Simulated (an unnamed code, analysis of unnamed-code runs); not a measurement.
# A hop of Na in NaS (P6_3/mmc), charge −1, part 2 of 3

Wanted: path and barrier of a jump of Na in NaS (P6_3/mmc) at charge −1. The case: V_Na hop (4.5 Å), in a cell of 32 host atoms with 1 Na taken out.

unnamed code; plane-wave PAW DFT, PBEsol; nudged elastic band between two relaxed defect structures at fixed charge in a uniform background.

So far: The starting structure; Relaxation of the start point, charge −1; Relaxation of the end point, charge −1.

### 4. Nudged elastic band, charge −1

5 movable images are laid between the ends on a pair-potential path, which keeps atoms from colliding in the first guess. Each image feels the true force across the path and a spring force along it. The highest image is set to climb to the top of the path.

This step: plane-wave PAW DFT, PBEsol; nudged elastic band between two relaxed defect structures at fixed charge in a uniform background.

qm1.neb/input.yaml reads:

```yaml
crystal:
  lattice:
    - [8.91764405, 0.0, 0.0]
    - [-4.45882202, 7.72290629, 0.0]
    - [0.0, 0.0, 10.06536412]
  atoms:
    - { symbol: Na, position: [-0.00027621, -0.00061769, -0.00010371] }
    - { symbol: Na, position: [-0.00034097, -0.00085332, 0.49981662] }
    - { symbol: Na, position: [0.17683713, 0.33693617, 0.26193872] }
    - { symbol: Na, position: [0.33661005, 0.17613096, 0.73778891] }
    - { symbol: S, position: [0.15504557, 0.32726686, 0.64551282] }
    - { symbol: S, position: [0.33184954, 0.16315003, 0.13930742] }
    - { symbol: S, position: [0.33021936, 0.15748371, 0.35442629] }
    - { symbol: S, position: [0.16374798, 0.33184643, 0.86054502] }
    - { symbol: Na, position: [-0.00029344, 0.49933141, 2.15e-05] }
    - { symbol: Na, position: [-0.00035808, 0.49937852, 0.49998779] }
    - { symbol: Na, position: [0.16790699, 0.83226248, 0.24767944] }
    - { symbol: Na, position: [0.33622237, 0.66112963, 0.73846512] }
    - { symbol: S, position: [0.16521367, 0.83245847, 0.6369252] }
    - { symbol: S, position: [0.33212049, 0.66601328, 0.1396129] }
    - { symbol: S, position: [0.33021015, 0.67023448, 0.35478146] }
    - { symbol: S, position: [0.16636856, 0.83343764, 0.85166657] }
    - { symbol: Na, position: [0.49943927, -0.00070559, -0.00012478] }
    - { symbol: Na, position: [0.4997581, -0.00075656, 0.50002003] }
    - { symbol: Na, position: [0.66265084, 0.33742047, 0.26152852] }
    - { symbol: Na, position: [0.83123078, 0.16599841, 0.75237879] }
    - { symbol: S, position: [0.66914113, 0.32819612, 0.64515841] }
    - { symbol: S, position: [0.83260323, 0.16521348, 0.14820316] }
    - { symbol: S, position: [0.83433762, 0.16619203, 0.36292496] }
    - { symbol: S, position: [0.66706667, 0.33241468, 0.86032589] }
    - { symbol: Na, position: [0.49953493, 0.49914514, -0.00013792] }
    - { symbol: Na, position: [0.66248188, 0.82251247, 0.26172973] }
    - { symbol: Na, position: [0.82213674, 0.66140689, 0.73781614] }
    - { symbol: S, position: [0.66895546, 0.84078597, 0.64546131] }
    - { symbol: S, position: [0.83549845, 0.66699364, 0.13912413] }
    - { symbol: S, position: [0.84383302, 0.67108121, 0.35415526] }
    - { symbol: S, position: [0.6670443, 0.83513674, 0.86057902] }
total_charge: -1
basis:
  ecutwfc: 420
  xc_grid: 2
hamiltonian:
  xc: pbesol
kpoints:
  mp_grid: { grid: [1, 1, 1], shift: [0.25, 0.25, 0.25] }
scf:
  occupations: { method: fixed }
  max_iter: 60
output:
  forces: true
neb:
  images: 5
  f_tol: 0.03
  climbing: true
  initial_path: idpp
  max_iterations: 45
  order_check: true
  final_atoms:
    - { symbol: Na, position: [-0.00043303, -0.00017371, -0.00088265] }
    - { symbol: Na, position: [-0.00045095, -0.00047792, 0.49917666] }
[... 4 atom lines left out ...]
    - { symbol: S, position: [0.33397772, 0.16637095, 0.36199388] }
[... 2 atom lines left out ...]
    - { symbol: Na, position: [-0.50020749, 0.49963173, 0.49893313] }
[... 2 atom lines left out ...]
    - { symbol: S, position: [0.16947904, 0.84179465, 0.64464539] }
[... 5 atom lines left out ...]
    - { symbol: Na, position: [0.67639563, 0.33725805, 0.26130118] }
[... 1 atom line left out ...]
    - { symbol: S, position: [0.65607871, 0.32789542, 0.64510024] }
[... 1 atom line left out ...]
    - { symbol: S, position: [0.8301226, 0.1579298, 0.35381051] }
    - { symbol: S, position: [0.66394435, 0.33210104, 0.86021621] }
[... 2 atom lines left out ...]
    - { symbol: Na, position: [0.83666927, 0.66150698, 0.73755009] }
    - { symbol: S, position: [0.66529704, 0.83259674, 0.63623173] }
    - { symbol: S, position: [0.83183396, 0.66672261, 0.13891879] }
    - { symbol: S, position: [0.82989153, 0.67062819, 0.35412245] }
    - { symbol: S, position: [0.66646999, 0.83353062, 0.85097261] }
```

Run with:

```sh
dft run input.yaml --threads 4 --pin off --max-ram 7536MiB --backend cpu --events-out ev --progress --plain --runs-dir out
```

Numbers of over 12 decimals in the logs are rounded to 6 here.

The log of the run:

```text
[...]
Warning: neb: disabling space-group detection — the band's intermediate images generally break the endpoint symmetry, so the full k-mesh is solved, and no spatial operation symmetrises the density, except that a semilocal band can use its path's symmetry [...]
[...]
parallel-image band execution: 4 concurrent image workers
NEB image 0
Crystal: 31 atoms, lattice volume = 693.203 Å³
Basis set: ecut = 420 eV, 13539 PW (Γ), exchange–correlation on 120×120×144 points (8 copies of the dense FFT grid, shifted against one another)
Bands: 147, of which v1, the nominal top of the filled ones, is band 116 counted from 1 (115 counted from 0)
Symmetry: 1 space group operations
k-points: 1
[...]
SCF iter   1: F=—  HF=-36317.939218 eV  |F-HF|=—  |Δ(HF+E_count)|=         —  Δρ=1.05e-2  dr2=5.46e-1  ethr=1.77e-3  ⟨swp⟩=5.0  Hψ=433  notcnv=0  defer=25
[...]
SCF iter   9: F=-36317.667395 eV  HF=-36317.667395 eV  |F-HF|=2.24e-8  |Δ(HF+E_count)|=   1.59e-7  Δρ=1.26e-6  dr2=2.36e-8  ethr=4.31e-11  ⟨swp⟩=4.0  Hψ=429  notcnv=0
SCF 1 converged in 9 iterations: F = -36317.667395 eV  dr2 = 2.36e-8
[...]
NSCF: frozen V_eff on 1 k-points
NEB image 6
SCF iter   1: F=—  HF=-36317.939170 eV  |F-HF|=—  |Δ(HF+E_count)|=         —  Δρ=1.05e-2  dr2=5.46e-1  ethr=1.77e-3  ⟨swp⟩=5.0  Hψ=434  notcnv=0  defer=24
[...]
SCF iter   9: F=-36317.667339 eV  HF=-36317.667339 eV  |F-HF|=2.22e-8  |Δ(HF+E_count)|=   1.58e-7  Δρ=1.26e-6  dr2=2.36e-8  ethr=4.31e-11  ⟨swp⟩=4.0  Hψ=425  notcnv=0
SCF 2 converged in 9 iterations: F = -36317.667339 eV  dr2 = 2.36e-8
[...]
NEB end point (image 0): max|allowed force component| = 1.100e-2 eV/Å (the criterion of neb.relax_end_points is 1.000e-2)
NEB end point (image 6): max|allowed force component| = 9.974e-3 eV/Å (the criterion of neb.relax_end_points is 1.000e-2)
NEB image 1
SCF iter   1: F=—  HF=-36317.506762 eV  |F-HF|=—  |Δ(HF+E_count)|=         —  Δρ=1.05e-2  dr2=5.59e-1  ethr=1.77e-3  ⟨swp⟩=5.0  Hψ=434  notcnv=0  defer=25
[...]
SCF iter   9: F=-36317.231805 eV  HF=-36317.231805 eV  |F-HF|=2.35e-8  |Δ(HF+E_count)|=   1.49e-7  Δρ=1.30e-6  dr2=2.48e-8  ethr=4.31e-11  ⟨swp⟩=4.0  Hψ=428  notcnv=0
SCF 3 converged in 9 iterations: F = -36317.231805 eV  dr2 = 2.48e-8
NEB image 2
SCF iter   1: F=—  HF=-36316.698811 eV  |F-HF|=—  |Δ(HF+E_count)|=         —  Δρ=1.05e-2  dr2=5.73e-1  ethr=1.77e-3  ⟨swp⟩=5.0  Hψ=435  notcnv=0  defer=24
[...]
SCF iter   9: F=-36316.418204 eV  HF=-36316.418204 eV  |F-HF|=8.72e-9  |Δ(HF+E_count)|=   3.00e-7  Δρ=1.61e-6  dr2=3.67e-8  ethr=4.31e-11  ⟨swp⟩=4.0  Hψ=428  notcnv=0
SCF 4 converged in 9 iterations: F = -36316.418204 eV  dr2 = 3.67e-8
NEB image 3
SCF iter   1: F=—  HF=-36316.266075 eV  |F-HF|=—  |Δ(HF+E_count)|=         —  Δρ=1.05e-2  dr2=5.85e-1  ethr=1.77e-3  ⟨swp⟩=5.0  Hψ=436  notcnv=0  defer=25
[...]
SCF iter   9: F=-36315.981982 eV  HF=-36315.981982 eV  |F-HF|=7.28e-12  |Δ(HF+E_count)|=   2.04e-7  Δρ=1.66e-6  dr2=3.72e-8  ethr=4.31e-11  ⟨swp⟩=4.0  Hψ=425  notcnv=0
SCF 5 converged in 9 iterations: F = -36315.981982 eV  dr2 = 3.72e-8
NEB image 4
SCF iter   1: F=—  HF=-36316.694180 eV  |F-HF|=—  |Δ(HF+E_count)|=         —  Δρ=1.05e-2  dr2=5.73e-1  ethr=1.77e-3  ⟨swp⟩=5.0  Hψ=435  notcnv=0  defer=24
[...]
SCF iter   9: F=-36316.413623 eV  HF=-36316.413623 eV  |F-HF|=8.39e-9  |Δ(HF+E_count)|=   2.96e-7  Δρ=1.62e-6  dr2=3.71e-8  ethr=4.31e-11  ⟨swp⟩=4.0  Hψ=427  notcnv=0
SCF 6 converged in 9 iterations: F = -36316.413623 eV  dr2 = 3.71e-8
NEB image 5
SCF iter   1: F=—  HF=-36317.502728 eV  |F-HF|=—  |Δ(HF+E_count)|=         —  Δρ=1.05e-2  dr2=5.59e-1  ethr=1.77e-3  ⟨swp⟩=5.0  Hψ=434  notcnv=0  defer=25
[...]
SCF iter   9: F=-36317.227786 eV  HF=-36317.227786 eV  |F-HF|=2.38e-8  |Δ(HF+E_count)|=   1.41e-7  Δρ=1.29e-6  dr2=2.48e-8  ethr=4.31e-11  ⟨swp⟩=4.0  Hψ=425  notcnv=0
SCF 7 converged in 9 iterations: F = -36317.227786 eV  dr2 = 2.48e-8
NEB iter   1: max|band force component| = 1.078e0 eV/Å  barrier→ = 1.6854 eV  barrier← = 1.6854 eV  Δτ_max = 0.1963 Å  (63 SCF iters)
NEB image 1
[...]
SCF iter   8: F=-36317.366355 eV  HF=-36317.366355 eV  |F-HF|=1.92e-8  |Δ(HF+E_count)|=   1.81e-7  Δρ=1.50e-6  dr2=2.23e-8  ethr=4.31e-11  ⟨swp⟩=4.0  Hψ=423  notcnv=0
SCF 8 converged in 8 iterations: F = -36317.366355 eV  dr2 = 2.23e-8
NEB image 2
[...]
SCF iter   8: F=-36316.705631 eV  HF=-36316.705631 eV  |F-HF|=3.23e-8  |Δ(HF+E_count)|=   3.49e-7  Δρ=2.02e-6  dr2=3.79e-8  ethr=4.31e-11  ⟨swp⟩=4.0  Hψ=424  notcnv=0
SCF 9 converged in 8 iterations: F = -36316.705631 eV  dr2 = 3.79e-8
NEB image 3
[...]
SCF iter   8: F=-36316.327058 eV  HF=-36316.327058 eV  |F-HF|=3.79e-8  |Δ(HF+E_count)|=   3.90e-7  Δρ=2.13e-6  dr2=4.43e-8  ethr=4.31e-11  ⟨swp⟩=4.0  Hψ=425  notcnv=0
SCF 10 converged in 8 iterations: F = -36316.327058 eV  dr2 = 4.43e-8
NEB image 4
[...]
SCF iter   8: F=-36316.701735 eV  HF=-36316.701735 eV  |F-HF|=3.19e-8  |Δ(HF+E_count)|=   3.51e-7  Δρ=2.02e-6  dr2=3.80e-8  ethr=4.31e-11  ⟨swp⟩=4.0  Hψ=424  notcnv=0
SCF 11 converged in 8 iterations: F = -36316.701735 eV  dr2 = 3.80e-8
NEB image 5
[...]
SCF iter   8: F=-36317.365013 eV  HF=-36317.365013 eV  |F-HF|=1.79e-8  |Δ(HF+E_count)|=   1.96e-7  Δρ=1.49e-6  dr2=2.19e-8  ethr=4.31e-11  ⟨swp⟩=4.0  Hψ=423  notcnv=0
SCF 12 converged in 8 iterations: F = -36317.365013 eV  dr2 = 2.19e-8
NEB iter   2: max|band force component| = 2.401e-1 eV/Å  barrier→ = 1.3403 eV  barrier← = 1.3403 eV  CI = image 3  Δτ_max = 0.1544 Å  (40 SCF iters)
NEB image 1
[...]
SCF iter   8: F=-36317.393537 eV  HF=-36317.393537 eV  |F-HF|=9.05e-9  |Δ(HF+E_count)|=   1.43e-7  Δρ=1.09e-6  dr2=1.26e-8  ethr=4.31e-11  ⟨swp⟩=4.0  Hψ=400  notcnv=0
SCF 13 converged in 8 iterations: F = -36317.393537 eV  dr2 = 1.26e-8
NEB image 2
[...]
SCF iter   8: F=-36316.764521 eV  HF=-36316.764521 eV  |F-HF|=2.22e-8  |Δ(HF+E_count)|=   2.79e-7  Δρ=1.60e-6  dr2=2.74e-8  ethr=4.31e-11  ⟨swp⟩=4.0  Hψ=423  notcnv=0
SCF 14 converged in 8 iterations: F = -36316.764521 eV  dr2 = 2.74e-8
NEB image 3
[...]
SCF iter   8: F=-36316.404791 eV  HF=-36316.404791 eV  |F-HF|=3.05e-8  |Δ(HF+E_count)|=   4.05e-7  Δρ=1.88e-6  dr2=3.79e-8  ethr=4.31e-11  ⟨swp⟩=4.0  Hψ=424  notcnv=0
SCF 15 converged in 8 iterations: F = -36316.404791 eV  dr2 = 3.79e-8
NEB image 4
[...]
SCF 66 converged in 9 iterations: F = -36316.445964 eV  dr2 = 2.07e-10
NEB point 19 about image 3
SCF iter   1: F=—  HF=-36316.452261 eV  |F-HF|=—  |Δ(HF+E_count)|=         —  Δρ=2.15e-3  dr2=2.11e-2  ethr=1.22e-4  ⟨swp⟩=5.0  Hψ=256  notcnv=0  defer=29
[...]
SCF iter   9: F=-36316.446149 eV  HF=-36316.446149 eV  |F-HF|=7.28e-11  |Δ(HF+E_count)|=   2.56e-9  Δρ=1.45e-7  dr2=2.23e-10  ethr=1.00e-12  ⟨swp⟩=4.0  Hψ=423  notcnv=0
SCF 67 converged in 9 iterations: F = -36316.446149 eV  dr2 = 2.23e-10
NEB point between images 0 and 1
[...]
SCF iter   8: F=-36317.581761 eV  HF=-36317.581761 eV  |F-HF|=1.32e-8  |Δ(HF+E_count)|=   1.47e-7  Δρ=2.10e-6  dr2=4.49e-8  ethr=4.31e-11  ⟨swp⟩=4.0  Hψ=423  notcnv=0
SCF 68 converged in 8 iterations: F = -36317.581761 eV  dr2 = 4.49e-8
NEB point between images 1 and 2
[...]
SCF iter   8: F=-36317.061008 eV  HF=-36317.061008 eV  |F-HF|=1.25e-8  |Δ(HF+E_count)|=   2.24e-7  Δρ=2.47e-6  dr2=9.02e-8  ethr=4.31e-11  ⟨swp⟩=2.0  Hψ=492  notcnv=0
SCF 69 converged in 8 iterations: F = -36317.061008 eV  dr2 = 9.02e-8
NEB point between images 2 and 3
[...]
SCF iter   9: F=-36316.504699 eV  HF=-36316.504699 eV  |F-HF|=8.02e-9  |Δ(HF+E_count)|=   4.25e-8  Δρ=6.99e-7  dr2=6.70e-9  ethr=4.31e-11  ⟨swp⟩=4.0  Hψ=423  notcnv=0
SCF 70 converged in 9 iterations: F = -36316.504699 eV  dr2 = 6.70e-9
NEB point between images 3 and 4
[...]
SCF iter   9: F=-36316.503388 eV  HF=-36316.503388 eV  |F-HF|=6.99e-9  |Δ(HF+E_count)|=   2.44e-8  Δρ=7.20e-7  dr2=8.03e-9  ethr=4.31e-11  ⟨swp⟩=4.0  Hψ=398  notcnv=0
SCF 71 converged in 9 iterations: F = -36316.503388 eV  dr2 = 8.03e-9
NEB point between images 4 and 5
[...]
SCF iter   8: F=-36317.053707 eV  HF=-36317.053707 eV  |F-HF|=7.42e-8  |Δ(HF+E_count)|=   4.81e-7  Δρ=2.40e-6  dr2=6.17e-8  ethr=4.31e-11  ⟨swp⟩=4.0  Hψ=484  notcnv=0
SCF 72 converged in 8 iterations: F = -36317.053707 eV  dr2 = 6.17e-8
NEB point between images 5 and 6
[...]
SCF iter   8: F=-36317.579595 eV  HF=-36317.579595 eV  |F-HF|=1.68e-8  |Δ(HF+E_count)|=   1.59e-7  Δρ=2.16e-6  dr2=4.74e-8  ethr=4.31e-11  ⟨swp⟩=4.0  Hψ=423  notcnv=0
SCF 73 converged in 8 iterations: F = -36317.579595 eV  dr2 = 4.74e-8
NEB point between images 2 and 3
[...]
SCF iter   7: F=-36316.596574 eV  HF=-36316.596574 eV  |F-HF|=4.80e-8  |Δ(HF+E_count)|=   4.44e-7  Δρ=2.67e-6  dr2=9.12e-8  ethr=4.31e-11  ⟨swp⟩=4.0  Hψ=499  notcnv=0
SCF 74 converged in 7 iterations: F = -36316.596574 eV  dr2 = 9.12e-8
NEB point between images 2 and 3
[...]
SCF iter   9: F=-36316.458150 eV  HF=-36316.458150 eV  |F-HF|=1.99e-8  |Δ(HF+E_count)|=   2.14e-7  Δρ=1.11e-6  dr2=1.68e-8  ethr=4.31e-11  ⟨swp⟩=4.0  Hψ=428  notcnv=0
SCF 75 converged in 9 iterations: F = -36316.458150 eV  dr2 = 1.68e-8
NEB point between images 3 and 4
[...]
SCF iter   8: F=-36316.458239 eV  HF=-36316.458239 eV  |F-HF|=4.25e-9  |Δ(HF+E_count)|=   1.01e-7  Δρ=1.36e-6  dr2=2.90e-8  ethr=4.31e-11  ⟨swp⟩=4.0  Hψ=421  notcnv=0
SCF 76 converged in 8 iterations: F = -36316.458239 eV  dr2 = 2.90e-8
NEB point between images 3 and 4
[...]
SCF iter   9: F=-36316.593438 eV  HF=-36316.593438 eV  |F-HF|=1.54e-9  |Δ(HF+E_count)|=   1.69e-8  Δρ=1.03e-6  dr2=1.83e-8  ethr=4.31e-11  ⟨swp⟩=4.0  Hψ=405  notcnv=0
SCF 77 converged in 9 iterations: F = -36316.593438 eV  dr2 = 1.83e-8
NEB iter   9: max|band force component| = 1.123e-2 eV/Å  barrier→ = 1.2208 eV  barrier← = 1.2207 eV  CI = image 3  Δτ_max = 0.0000 Å  (291 SCF iters)
SCF converged after 7 iterations
Free energy (F): -36316.446605 eV
[...]
Internal energy: -36316.446605 eV  (E = F + TS)
E sigma→0 (E₀):  -36316.446605 eV
Fermi energy:    3.531601 eV
[...]
--- Forces (eV/Å), atoms counted from 1 ---
  atom   1  Na    -0.00054135    -0.00525550     0.00031028
  atom   2  Na    -0.00038427     0.00334870    -0.00117686
  [... 4 atoms left out ...]
  atom   7  S     -0.00710270    -0.00401606    -0.00295670
  [... 2 atoms left out ...]
  atom  10  Na    -0.00305574     0.01115309     0.00656422
  [... 2 atoms left out ...]
  atom  13  S      0.00044301    -0.00010010     0.00574737
  [... 5 atoms left out ...]
  atom  19  Na     0.00108207     0.00335269    -0.00295626
  [... 1 atom left out ...]
  atom  21  S      0.00227953     0.00195839     0.01097070
  [... 1 atom left out ...]
  atom  23  S      0.01087702    -0.00569100    -0.00286414
  atom  24  S     -0.00168025    -0.00535472    -0.00716739
  [... 2 atoms left out ...]
  atom  27  Na    -0.00072670     0.00285168    -0.00139685
  atom  28  S     -0.00119248    -0.00010452     0.00444397
  [... 1 atom left out ...]
  atom  30  S      0.00225486     0.00623805     0.00018232
  [... 1 atom left out ...]
  max |Σ_I F_I| component: 6.20e-5 eV/Å
--- Band table (eV) ---
[...]
this run last wrote the band of iteration 9 to <dir>
--- NEB band (7 images, 9 band iterations, 603 SCF iterations) ---
  forward barrier  = 1.220790 eV
  backward barrier = 1.220734 eV
  climbing image's point = a first-order saddle point (lowest curvatures found: -0.45 and 0.07 eV/Å²)
  energies are F+E_penalty+E_count in eV, relative to image 0
  image     s (Å)  Δ vs image 0  max|band force component| (eV/Å)
      0    0.0000      0.000000                                 —
      1    0.9307      0.284615                          6.893e-3
      2    1.8614      0.936425                          9.625e-3
  *   3    2.7921      1.220790                          1.123e-2
      4    3.7348      0.941386                          9.866e-3
      5    4.6775      0.289652                          6.579e-3
      6    5.6202      0.000056                                 —
  saddle-point geometry (image 3):
  cell:  # Å, volume = 693.2029 Å³
    - [8.91764405, 0.0, 0.0]
    - [-4.45882202, 7.72290629, 0.0]
    - [0.0, 0.0, 10.06536412]
  atoms:
    - { symbol: Na, position: [-0.000290, -0.000818, 0.003421] }
    - { symbol: Na, position: [0.007027, 0.011446, 0.505002] }
    - { symbol: Na, position: [0.175931, 0.352794, 0.285172] }
    - { symbol: Na, position: [0.319199, 0.156564, 0.754103] }
    - { symbol: S, position: [0.164356, 0.320363, 0.651471] }
    - { symbol: S, position: [0.327546, 0.175936, 0.149341] }
    - { symbol: S, position: [0.355522, 0.187395, 0.363450] }
    - { symbol: S, position: [0.163988, 0.326126, 0.866314] }
    - { symbol: Na, position: [0.018700, 0.505998, 0.000326] }
    - { symbol: Na, position: [-0.284012, 0.428225, 0.460030] }
    - { symbol: Na, position: [0.179586, 0.847585, 0.254534] }
    - { symbol: Na, position: [0.326269, 0.652506, 0.718336] }
    - { symbol: S, position: [0.157002, 0.824538, 0.639472] }
    - { symbol: S, position: [0.338189, 0.680676, 0.139735] }
    - { symbol: S, position: [0.338472, 0.684796, 0.354197] }
    - { symbol: S, position: [0.164152, 0.826899, 0.854227] }
    - { symbol: Na, position: [0.495544, -0.009164, -0.011439] }
    - { symbol: Na, position: [0.492502, -0.013253, 0.505002] }
    - { symbol: Na, position: [0.665262, 0.330422, 0.188385] }
    - { symbol: Na, position: [0.842901, 0.156007, 0.750460] }
    - { symbol: S, position: [0.644922, 0.282592, 0.684211] }
    - { symbol: S, position: [0.845276, 0.172252, 0.149475] }
    - { symbol: S, position: [0.830007, 0.187925, 0.363461] }
    - { symbol: S, position: [0.667158, 0.340584, 0.890638] }
    - { symbol: Na, position: [0.487675, 0.510069, 0.001127] }
    - { symbol: Na, position: [0.662345, 0.846167, 0.256622] }
    - { symbol: Na, position: [0.825488, 0.651454, 0.751288] }
    - { symbol: S, position: [0.668189, 0.823371, 0.638071] }
    - { symbol: S, position: [0.836856, 0.673776, 0.128327] }
    - { symbol: S, position: [0.857150, 0.719877, 0.338709] }
    - { symbol: S, position: [0.664185, 0.829768, 0.852914] }
```

Wall time 4.9 min (4 threads of Arm Neoverse V2, shared host); peak memory 2.6 GiB.

Reading the cycles: dr2 is the Hartree energy of the density residual (eV), the measure of convergence; HF is the Harris–Foulkes estimate of the energy, which meets the free energy F at convergence.

The path, image by image:

| image | path (Å) | energy (eV) | Na10: x, y, z (Å) |
| --- | --- | --- | --- |
| 0 | 0.000 | 0.0000 | -2.230, 3.857, 5.033 |
| 1 | 0.931 | 0.2846 | -2.836, 3.747, 4.950 |
| 2 | 1.861 | 0.9364 | -3.602, 3.528, 4.789 |
| 3 | 2.792 | 1.2208 | -4.442, 3.307, 4.630 |
| 4 | 3.735 | 0.9414 | -5.302, 3.507, 4.801 |
| 5 | 4.677 | 0.2897 | -6.078, 3.725, 4.970 |
| 6 | 5.620 | 0.0001 | -6.688, 3.859, 5.022 |

This step gave:

```
free energy      : -36316.4466 eV
barrier forward  : 1.221 eV
barrier backward : 1.221 eV
end less start   : 5.65e-5 eV
hop length       : 4.459 Å
```

Track of the atom that was set to move:

| image | x (Å) | y (Å) | z (Å) | nearest neighbour | distance (Å) |
| --- | --- | --- | --- | --- | --- |
| 0 | -2.23 | 3.857 | 5.033 | S | 2.918 |
| 1 | -2.836 | 3.747 | 4.95 | S | 2.733 |
| 2 | -3.602 | 3.528 | 4.789 | S | 2.564 |
| 3 | -4.442 | 3.307 | 4.63 | S | 2.521 |
| 4 | -5.302 | 3.507 | 4.801 | S | 2.564 |
| 5 | -6.078 | 3.725 | 4.97 | S | 2.739 |
| 6 | -6.688 | 3.859 | 5.022 | S | 2.919 |

The band met its tolerance of 0.03 eV/Å after 9 iterations, with image 3 on top (the start counts as 0). Na10, which moves farthest between the ends, has 6 S at 2.92 to 2.94 Å nearest at the start and 2 S at 2.52 to 2.56 Å and 1 Na at 2.84 Å at the top.

(Continued in part 3 of 3.)

[Logs are printed without paths, hosts, clocks, repeated set-up lines and the standing remarks that a program may print on its own settings, such as how far it seeks lower states.]

[Hosts, paths, dates, database ids (printed as entryN), source tags and the programs' standing remarks are cut or masked in the printed files.]
